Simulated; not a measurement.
# CdSe: convergence and level of theory in optics, part 2 of 2

How far do the settings move the optical read-outs of CdSe?

DFT, PBE, plane-wave PAW, default files, scalar-relativistic, independent-particle optical response without local fields.

So far. Step 4 (Hybrid HSE06): Against “base functional on a coarse mesh, 6×6×6”: ε∞ goes from 21.4 to 6.34 and the least direct gap goes from 0.545 to 1.48 eV, at 196 times that run's time. Step 5 (Functional LDA): ε∞ goes from 8.31 to 9.92, the least direct gap goes from 0.548 to 0.270 eV, the onset goes from 0.631 to 0.397 eV and the main peak goes from 5.14 to 4.98 eV, at 1.9 times the base run's time.

In doubt: masses and optical values from hybrid runs of this build are listed as unsure, which bears on optical spectra.

## (6) Functional r2SCAN (continued)

The Im ε has structure finer than the step of the table below, so its rows give means over 0.5 eV, whole bins alone (the curve runs from 0 to 20 eV). Peaks (eV: height): base run 3.15: 7.59, 5.15: 12.4, 6.65: 8.84; functional r2SCAN 3.65: 6.48, 5.55: 11.8, 7.00: 7.99, 7.60: 8.09.

The runs together. Im ε against photon energy; means over each step:

```
photon energy (eV)  base run  functional r2SCAN
               0.5     0.454                  0
               1.0      1.77              0.346
               1.5      2.09               1.34
               2.0      2.42               1.67
               2.5      3.13               2.00
               3.0      5.92               2.65
               3.5      6.45               5.15
               4.0      5.32               5.59
               4.5      5.14               4.78
               5.0      9.30               4.96
               5.5      9.00               9.77
               6.0      5.83               7.84
               6.5      6.77               5.29
               7.0      7.45               6.58
               7.5      5.98               7.30
               8.0      3.50               5.59
               8.5      2.29               3.30
               9.0      1.68               2.28
               9.5      1.46               1.74
              10.0      1.42               1.43
              10.5      1.48               1.32
              11.0      1.35               1.37
              11.5      1.17               1.34
              12.0     0.790               1.22
              12.5     0.718              0.901
              13.0     0.805              0.701
              13.5     0.725              0.763
              14.0      1.06              0.712
              14.5     0.798              0.847
              15.0     0.640              0.951
              15.5     0.574              0.683
              16.0     0.550              0.593
              16.5     0.492              0.576
              17.0     0.609              0.470
              17.5     0.420              0.577
              18.0     0.303              0.533
              18.5     0.356              0.352
              19.0     0.443              0.301
              19.5     0.481              0.380
```

ε∞ goes from 8.31 to 6.71, the least direct gap goes from 0.548 to 1.03 eV, the onset goes from 0.631 to 1.08 eV and the main peak goes from 5.14 to 5.53 eV, at 1.6 times the base run's time.

## (7) Static response with local fields, r2SCAN

Perturbation theory gives the static response with local fields and the functional's kernel, and it needs no empty bands.

This step: DFT, r2SCAN, plane-wave PAW, default files, scalar-relativistic, static field response by perturbation theory with local fields.

Input file input.yaml:

```yaml
crystal:
  lattice:
    - [0.0, 3.0702711986, 3.0702711986]
    - [3.0702711986, 0.0, 3.0702711986]
    - [3.0702711986, 3.0702711986, 0.0]
  atoms:
    - { symbol: Cd, position: [0.0, 0.0, 0.0] }
    - { symbol: Se, position: [0.25, 0.25, 0.25] }
kpoints:
  mp_grid: { grid: [6, 6, 6] }
scf:
  occupations: { method: fixed }
hamiltonian:
  xc: r2scan
  pseudopotentials: { kind: paw }
dielectric: {}
```

Started as:

```bash
$ dft run input.yaml --threads 4 --pin off --max-ram 8192MiB --backend cpu --events-out ev --progress --plain --runs-dir out
```

Run time: 38 s. Hardware: 4 threads of Arm Neoverse V1, shared host; peak memory 0.94 GiB.

Numbers from this step:

* electronic dielectric constant ε∞, mean over x, y and z (by symmetry where fewer were run): 6.571

ε∞ with local fields:

```
6.57 0.00 0.00
0.00 6.57 0.00
0.00 0.00 6.57
```

Diagonal elements. Born, by row:

```
atom  Z*xx (e)  Z*yy (e)  Z*zz (e)
 Cd1     2.265     2.265     2.265
 Se2    -2.265    -2.265    -2.265
```

The ε∞ with local fields is isotropic, 6.57.

## (8) The ladder

Missteps, static runs and runs along another axis are left out of this table.

Times are for 4 threads of Arm Neoverse V1, shared host. Results by setting:

```
no.                                                        run  electronic dielectric constant ε∞, mean over x, y and z (by symmetry where fewer were run)  least direct gap on the mesh (eV)     time  memory (GiB)
  1                                                   spectrum                                                                                       8.307                             0.5485     12 s          0.73
  2  base functional on a coarse mesh, 6×6×6 (k not converged)                                                                                       21.38                             0.5451      2 s          0.32
  3                             hybrid HSE06 (k not converged)                                                                                       6.339                              1.482  6.4 min           1.4
  4                                             functional LDA                                                                                       9.919                             0.2705     23 s          0.68
  5                                          functional r2SCAN                                                                                       6.711                              1.030     19 s          0.86
```

## (9) Outcome

| Item | Value |
| --- | --- |
| electronic dielectric constant ε∞, mean over x, y and z (by symmetry where fewer were run) (independent particles) | 8.31 |
| absorption onset, first axis (α over 10⁴ cm⁻¹, or the direct gap if that lies higher) | 0.631 eV |
| main peak of Im epsilon, first axis | 5.14 eV |
| centre of weight of the strongest loss peak in the window, first axis | 14.8 eV |
| photocurrent from vertical transitions in a film 500 nm thick on a perfect mirror (two passes), AM1.5G, no front reflection, all carriers collected | 61.0 mA/cm² |
| electronic dielectric constant ε∞, mean over x, y and z (by symmetry where fewer were run) (static response with local fields, r2SCAN) | 6.57 |

In words: ε∞ moves most in “hybrid HSE06, against base functional on a coarse mesh, 6×6×6” (-70 %), “functional LDA” (+19 %) and “functional r2SCAN” (-19 %). The absorption coefficient passes 10⁴ cm⁻¹ at 0.63 eV, in the infrared, so it absorbs across the visible. Across the runs of step 8 the electronic dielectric constant ε∞, mean over x, y and z (by symmetry where fewer were run) runs from 6.34 (hybrid HSE06 (k not converged)) to 21.4 (base functional on a coarse mesh, 6×6×6 (k not converged)), while the wall time spans a factor of 196. In the base spectrum excitons and phonon-assisted transitions are missing, and so are local fields; PBE gaps are as a rule too small, which pulls the onset down and ε∞ up. In the base run ε includes the program's bounded estimate of what the bands above those summed add.

[Logs are printed without paths, hosts, clocks, repeated set-up lines and the standing remarks that a program may print on its own settings, such as how far it seeks lower states.]

[Hosts, paths, dates, database ids (printed as entryN), source tags and the programs' standing remarks are cut or masked in the printed files.]
